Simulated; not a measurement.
**Quasi-harmonic thermodynamics of SnSe2 (P-3m1)**

Aim: the lattice, expansion, heat capacity and bulk modulus of SnSe2 as it warms.

Calculated with an electronic-structure code; DFT LDA, scalar-relativistic, plane waves, PAW; PAW set soft_1.

This is a report of a sequence of runs, with most program output left out.

## 1. Set-up

Symmetry: P-3m1, No. 164, trigonal system. Conventional cell: a = 3.811 Å, b = 3.811 Å, c = 6.136 Å, α = 90.00°, β = 90.00°, γ = 120.00°. Sn has 6 Se at 2.68 Å nearest. Nearest to Se lie 3 Sn at 2.68 Å. Farther neighbours and most contacts between anions are not listed.

## 2. A first coarse run

Before spending time, one coarse run tells the gap and the pressure of the starting cell.

Input file input.yaml:

```yaml
crystal:
  lattice:
    - [3.811, 0.0, 0.0]
    - [-1.9055, 3.3004228138, 0.0]
    - [0.0, 0.0, 6.136]
  atoms:
    - { symbol: Sn, position: [0.0, 0.0, 0.0] }
    - { symbol: Se, position: [0.3333333333, 0.6666666667, 0.249] }
    - { symbol: Se, position: [0.6666666667, 0.3333333333, 0.751] }
kpoints:
  mp_grid: { grid: [6, 6, 4] }
hamiltonian:
  xc: lda
  pseudopotentials: { kind: paw, paw: { folder: soft_1 }, xc_functional: pbe }
scf:
  occupations: { method: gaussian, width: 0.1 }
  lower_state_search: "off"
output:
  forces: true
  stress: true
  eigenvalues: true
```

The run is started by

```console
dft run input.yaml --threads 18 --pin off --max-ram 92160MiB --backend cuda --events-out ev --progress --plain --runs-dir out --max-vram 78GiB
```

It took 1.2 s on 1 × NVIDIA GB200 with 18 threads of Arm Neoverse V2, shared host; peak memory 1.1 GiB.

Numbers from this step:

| Item | Value |
| --- | --- |
| pressure | 0.7949 GPa |
| volume per atom | 25.73 Å³/atom |
| gap on the k-mesh | 0.6887 eV |

Force by atom:

```csv
atom,x (eV/Å),y (eV/Å),z (eV/Å),size
Sn1,0.000,0.000,0.000,0.000
Se2,0.000,0.000,0.464,0.464
Se3,0.000,0.000,-0.464,0.464
```

The start is under 0.79 GPa at this level and looks like an insulator or semiconductor on this mesh.

## 3. Finding the static equilibrium

The vibrations must be taken about the equilibrium of this functional, not about the starting cell, so the structure is relaxed.

input.yaml, the sections that differ from step 2:

```yaml
kpoints:
  mp_grid: { grid: [9, 9, 6] }
scf:
  occupations: { method: gaussian, width: 0.02 }
  lower_state_search: "off"
relax:
  adjacent_minimum: "off"
  f_tol: 0.005
  max_steps: 80
  cell: { stress_tol: 0.05 }
# crystal, hamiltonian, output: as in step 2
```

Elapsed: 10 s, on 1 × NVIDIA GB200 with 18 threads; peak memory 1.1 GiB.

Relaxation path:

```csv
step,energy less that of the first step (eV),largest force component (eV/Å),pressure (GPa),volume (Å³)
1,0.0000,0.4740,0.76,77.18
2,0.0870,0.8592,-2.00,73.14
3,-0.0336,0.0495,-0.26,74.60
4,-0.0355,0.0107,0.04,73.94
5,-0.0360,0.0079,0.09,73.63
6,-0.0361,0.0034,0.02,73.69
7*,-0.0357,0.0035,0.02,73.69
```

Relaxation steps marked * repeat the geometry before them on a plane-wave basis chosen anew for their cell, so energy and pressure can jump there. Relaxation step 2 was tried and not accepted.

The run keeps the 12 symmetry operations that it works with, so distortions that break them were not tested.

```csv
"conventional cell, symmetrised",before,after,change
a (Å),3.811,3.800,-0.3 %
b (Å),3.811,3.800,-0.3 %
c (Å),6.136,5.893,-4.0 %
volume (Å³/atom),25.73,24.56,-4.5 %
```

The atoms that moved most (Å, as changes of fractional coordinates times the final cell):

```csv
atom,dx,dy,dz,length
Se2,0.000,0.000,0.109,0.109
Se3,0.000,0.000,-0.109,0.109
```

The relaxed structure:

```cif
data_structure
_symmetry_space_group_name_H-M 'P 1'
_symmetry_Int_Tables_number 1
_cell_length_a 3.7997
_cell_length_b 3.7997
_cell_length_c 5.8933
_cell_angle_alpha 90.000
_cell_angle_beta 90.000
_cell_angle_gamma 120.000
_cell_volume 73.69
loop_
_atom_site_label
_atom_site_type_symbol
_atom_site_fract_x
_atom_site_fract_y
_atom_site_fract_z
_atom_site_occupancy
Sn1 Sn 0.00000 0.00000 0.00000 1
Se2 Se 0.33333 0.66667 0.26743 1
Se3 Se 0.66667 0.33333 0.73257 1
```

Numbers from this step:

* pressure: 0.02219 GPa
* gap on the k-mesh: 0.2084 eV
* volume per atom: 24.56 Å³/atom

The relaxation ends with a largest force component of 0.0035 eV/Å and a pressure of 0.02 GPa.

## 4. A second relaxation

The relaxation is run once more from where the first one ended, as the script does after a large change of volume or of the gap, with mesh and occupations reviewed.

input.yaml, the sections that differ from step 3:

```yaml
crystal:
  lattice:
    - [3.7997069614, 0.0, 0.0]
    - [-1.8998534807, 3.2906427555, 0.0]
    - [0.0, 0.0, 5.8932614486]
  atoms:
    - { symbol: Sn, position: [0.0, 0.0, 0.0] }
    - { symbol: Se, position: [0.3333333333, 0.6666666667, 0.2674291802] }
    - { symbol: Se, position: [0.6666666667, 0.3333333333, 0.7325708198] }
kpoints:
  mp_grid: { grid: [12, 12, 6] }
scf:
  occupations: { method: gaussian, width: 0.01 }
  lower_state_search: "off"
# hamiltonian, output, relax: as in step 3
```

It took 3 s on 1 × NVIDIA GB200 with 18 threads; peak memory 1.1 GiB; 11 s of CPU time.

Little changed from the start: no atom moved by 0.005 Å and no cell edge by 0.1 %.

Numbers from this step:

```
pressure          : 0.001604 GPa
gap on the k-mesh : 0.1685 eV
```

## 5. Relaxing to small residual forces and stress

The thresholds are tightened for a last relaxation ahead of the phonons, and where mesh or smearing change with them the cell follows.

input.yaml, the sections that differ from step 4:

```yaml
crystal:
  lattice:
    - [3.7996419896, 0.0, 0.0]
    - [-1.8998209948, 3.2905864883, 0.0]
    - [0.0, 0.0, 5.8926985223]
  atoms:
    - { symbol: Sn, position: [0.0, 0.0, 0.0] }
    - { symbol: Se, position: [0.3333333333, 0.6666666667, 0.2675692883] }
    - { symbol: Se, position: [0.6666666667, 0.3333333333, 0.7324307117] }
relax:
  adjacent_minimum: "off"
  f_tol: 0.001
  max_steps: 60
  cell: { stress_tol: 0.01 }
# kpoints, hamiltonian, scf, output: as in step 4
```

The job ended after 1.9 s (1 × NVIDIA GB200 with 18 threads; peak memory 1.1 GiB).

Little changed from the start: no atom moved by 0.005 Å and no cell edge by 0.1 %.

The residual pressure is 0.0016 GPa, small enough for phonons.

## 6. Phonons on strained cells

The study relaxes the crystal at several strains, solves the phonons on some of them and minimises the free energy at each temperature (static energy, vibrations, the electrons in a metal, and PV under a set pressure); the q-mesh sets how far the force constants reach.

input.yaml, as its differences from that of step 5:

```diff
@@ -18,9 +18,7 @@
 output:
-  forces: true
-  stress: true
   eigenvalues: true
-relax:
-  adjacent_minimum: "off"
-  f_tol: 0.001
-  max_steps: 60
-  cell: { stress_tol: 0.01 }
+phonons:
+  method: dfpt
+  qmesh: [3, 3, 2]
+  temperatures: { t_max: 800.0, t_step: 50 }
+  thermal_expansion: {}
```

Wall time 3.9 min (1 × NVIDIA GB200 with 18 threads); peak memory 3.7 GiB; 19 min of CPU time.

Numbers from this step:

```
pressure                                         : -5.25e-4 GPa
gap on the k-mesh                                : 0.1686 eV
volume expansion coefficient at 298 K            : 26.81 1e-6/K
C_P at 298 K                                     : 24.12 J/mol-atom/K
entropy at 298 K                                 : 39.79 J/mol-atom/K
isothermal bulk modulus at 298 K                 : 29.55 GPa
Grüneisen parameter at 298 K                     : 0.4918
volume at 298 K                                  : 24.77 Å³/atom
principal linear expansion coefficients at 298 K : 6.662, 10.08, 10.08 1e-6/K
```

Strained cells of the study; zero-point energy where phonons were solved; the pressures are stresses at a fixed cutoff and can carry an offset from the finite basis. Expansion cells, by row:

```csv
cell,|a| (Å),|b| (Å),|c| (Å),V (Å³/atom),E - E_lowest (meV/atom),"pressure, compression positive (GPa)",gap (eV),zero-point energy (meV/atom)
1,3.8,3.8,5.893,24.56,0,-0.01,0.1686,-
2,3.83,3.83,5.94,25.15,1.935,-1.026,0.2155,-
3,3.769,3.769,5.846,23.98,2.037,1.145,0.117,-
4,3.781,3.781,5.951,24.56,0.459,0.285,0.2384,-
5,3.818,3.818,5.835,24.56,0.427,-0.286,0.1015,-
6,3.8,3.8,5.894,24.57,0,-0.024,0.17,24.58
7,3.819,3.819,5.923,24.94,0.797,-0.674,0.1999,24.28
8,3.791,3.791,5.923,24.57,0.112,0.121,0.2046,24.67
9,3.843,3.843,5.947,25.35,3.628,-1.379,0.2199,23.92
10,3.829,3.829,5.89,24.93,1.284,-0.827,0.1599,24.18
11,3.835,3.835,5.978,25.38,3.167,-1.273,0.2567,24
12,3.762,3.762,5.835,23.84,3.148,1.443,0.1049,-
13,3.781,3.781,5.865,24.2,0.757,0.681,0.1383,-
14,3.865,3.865,5.974,25.76,7.986,-1.976,0.2417,-
15,3.806,3.806,5.983,25.01,0.755,-0.521,0.2701,-
16,3.837,3.837,5.859,24.9,1.793,-0.919,0.1247,-
```

Quasi-harmonic; a, b, c are the run's own cell vectors. Expansion, by row:

```csv
T (K),a (Å),b (Å),c (Å),alpha (deg),beta (deg),gamma (deg),cell volume (Å³/cell),alpha_a (1e-6/K),alpha_b (1e-6/K),alpha_c (1e-6/K),alpha_V (1e-6/K),C_P (J/mol-atom/K),C_V (J/mol-atom/K),S (J/mol-atom/K),B_T (GPa),B_S (GPa),Grueneisen,extrapolation,fit error (1e-6/K)
0,3.804,3.804,5.891,90,90,120,73.84,0,0,0,0,0,0,0,31.21,31.21,-,0,0
50,3.804,3.804,5.893,90,90,120,73.86,1.72,1.72,9.2,12.64,9.605,9.601,6.067,31.03,31.04,0.606,0,0.29
100,3.805,3.805,5.895,90,90,120,73.93,6.22,6.22,8.96,21.4,18.25,18.23,15.83,30.75,30.78,0.536,0,0.49
150,3.807,3.807,5.898,90,90,120,74.01,8.15,8.15,8.3,24.61,21.55,21.5,23.95,30.46,30.52,0.518,0,0.54
200,3.808,3.808,5.9,90,90,120,74.11,9.09,9.09,7.76,25.94,22.97,22.91,30.37,30.16,30.24,0.508,0,0.55
250,3.81,3.81,5.902,90,90,120,74.2,9.66,9.66,7.22,26.55,23.7,23.62,35.58,29.85,29.95,0.5,0,0.54
298.1,3.812,3.812,5.904,90,90,120,74.3,10.08,10.08,6.66,26.81,24.12,24.02,39.79,29.55,29.66,0.492,0,0.54
300,3.812,3.812,5.904,90,90,120,74.3,10.09,10.09,6.64,26.82,24.13,24.03,39.94,29.53,29.65,0.492,0,0.54
350,3.814,3.814,5.906,90,90,120,74.4,10.45,10.45,6.01,26.9,24.41,24.3,43.69,29.2,29.34,0.483,0,0.57
400,3.816,3.816,5.908,90,90,120,74.5,10.77,10.77,5.35,26.89,24.61,24.49,46.96,28.87,29.02,0.474,0,0.62
450,3.818,3.818,5.909,90,90,120,74.6,11.08,11.08,4.66,26.81,24.77,24.63,49.87,28.54,28.7,0.465,0,0.71
500,3.82,3.82,5.911,90,90,120,74.7,11.38,11.38,3.95,26.7,24.9,24.75,52.48,28.2,28.38,0.456,0,0.84
550,3.822,3.822,5.912,90,90,120,74.8,11.68,11.68,3.22,26.57,25.01,24.85,54.86,27.88,28.06,0.448,0,1.02
600,3.825,3.825,5.913,90,90,120,74.9,11.98,11.98,2.48,26.43,25.11,24.94,57.04,27.56,27.75,0.439,0,1.24
650,3.827,3.827,5.913,90,90,120,75,12.28,12.28,1.73,26.28,25.21,25.02,59.06,27.25,27.45,0.431,0,1.5
700,3.829,3.829,5.914,90,90,120,75.1,12.59,12.59,0.95,26.13,25.3,25.11,60.93,26.95,27.15,0.423,0,1.81
750,3.832,3.832,5.914,90,90,120,75.2,12.91,12.91,0.16,25.97,25.39,25.19,62.68,26.65,26.87,0.415,0,2.19
800,3.834,3.834,5.914,90,90,120,75.29,13.24,13.24,-0.66,25.81,25.49,25.27,64.32,26.37,26.59,0.407,0,2.62
```

The expansion coefficient by temperature; values in 1e-6/K:

```csv
temperature (K),volume,principal 1,principal 2,principal 3
0,0,0,0,0
50,12.6,1.72,1.72,9.2
100,21.4,6.22,6.22,8.96
150,24.6,8.15,8.15,8.3
200,25.9,7.76,9.09,9.09
250,26.6,7.22,9.66,9.66
298,26.8,6.66,10.1,10.1
300,26.8,6.64,10.1,10.1
350,26.9,6.01,10.4,10.4
400,26.9,5.35,10.8,10.8
450,26.8,4.66,11.1,11.1
500,26.7,3.95,11.4,11.4
550,26.6,3.22,11.7,11.7
600,26.4,2.48,12.0,12.0
650,26.3,1.73,12.3,12.3
700,26.1,0.95,12.6,12.6
750,26.0,0.16,12.9,12.9
800,25.8,-0.66,13.2,13.2
```

At 298 K the volume expansion is 26.8 × 10⁻⁶/K and B_T is 29.5 GPa. The program raised the cutoff to 487.2 eV by itself: with no cutoff typed, the study takes about 1.16 times the default for its relaxations and scales it with the volume for the phonons.

## 7. Outcome

* settings of these figures: LDA, 487.2 eV, k 12×12×6, q 3×3×2
* volume expansion coefficient at 298 K: 26.81 1e-6/K
* C_P at 298 K: 24.12 J/mol-atom/K
* entropy at 298 K: 39.79 J/mol-atom/K
* isothermal bulk modulus at 298 K: 29.55 GPa
* Grüneisen parameter at 298 K: 0.4918
* volume at 298 K: 24.77 Å³/atom
* principal linear expansion coefficients at 298 K: 6.662, 10.08, 10.08 1e-6/K

Near room temperature SnSe2 expands by 26.8 × 10⁻⁶/K in volume by LDA, with C_P = 24.1 J/(mol K) per mole of atoms and B_T = 29.5 GPa. The expansion is anisotropic: the principal values at 298 K run from 6.66 to 10.1 × 10⁻⁶/K. At some temperatures (first at 600 K) the program's own estimate of the fit error is large against the linear coefficients, so those rows are unreliable. C_P at room temperature is 97 % of the classical 3R an atom. The interpolation has no quadrupole term, so branches near the zone centre are less sure, since this crystal has sites that are not centres of inversion. The PAW files were made for PBE and are used here under another functional, for which the program regenerates the frozen cores.

[Logs are printed without paths, hosts, clocks, repeated set-up lines and the standing remarks that a program may print on its own settings, such as how far it seeks lower states.]

[Hosts, paths, dates, database ids (printed as entryN), source tags and the programs' standing remarks are cut or masked in the printed files.]

[A step with changed settings may run another functional than the one named; its input shows which.]

[Pressures of single members of a volume series are the stress at the run's cutoff; with an incomplete basis they can lie off −dE/dV of the same runs, and they are not shown converged.]
